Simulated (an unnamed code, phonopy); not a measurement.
Computed results, one entry a study.

**KBr (Fm-3m): a volume series of phonon spectra**

The structure is cubic, space group Fm-3m (No. 225). The conventional cell has a = 6.372 Å, b = 6.372 Å, c = 6.372 Å, α = 90.00°, β = 90.00°, γ = 90.00°. K has 6 Br at 3.19 Å nearest. Br has 6 K at 3.19 Å nearest. Farther neighbours and most contacts between anions are not listed.

```xyz
2
Lattice="0.0000 3.1858 3.1858 3.1858 0.0000 3.1858 3.1858 3.1858 0.0000" Properties=species:S:1:pos:R:3 pbc="T T T"
K     0.0000    0.0000    0.0000
Br    3.1858    3.1858    3.1858
```

```
method                                 : DFT LDA, scalar-relativistic, plane waves, PAW
program                                : the unnamed code and phonopy 4.10.0
settings of one run                    : cutoff 420 eV, 8×8×8 k-mesh, fixed occupations, 4×4×4 q-mesh
cost                                   : 15 runs, 6.8 min in all on 4 threads of Intel Xeon Platinum 8375C at 2.90GHz (Ice Lake), shared host (the runs of this entry)
volume expansion coefficient at 300 K  : 115.3 1e-6/K
isothermal bulk modulus at 300 K       : 16.75 GPa
C_P at 300 K                           : 25.84 J/mol-atom/K
Grüneisen parameter at 300 K           : 1.587
mean mode Grüneisen parameter at 300 K : 1.50
```

Near room temperature KBr expands by 115 × 10⁻⁶/K in volume by LDA, with C_P = 25.8 J/(mol K) per mole of atoms and B_T = 16.8 GPa. The table stops at 350 K because beyond it the fitted volume comes within 1 % of the largest computed cell, where the fit loses its support.

[Logs are printed without paths, hosts, clocks, repeated set-up lines and the standing remarks that a program may print on its own settings, such as how far it seeks lower states.]

[Hosts, paths, dates, database ids (printed as entryN), source tags and the programs' standing remarks are cut or masked in the printed files.]

[A step with changed settings may run another functional than the one named; its input shows which.]
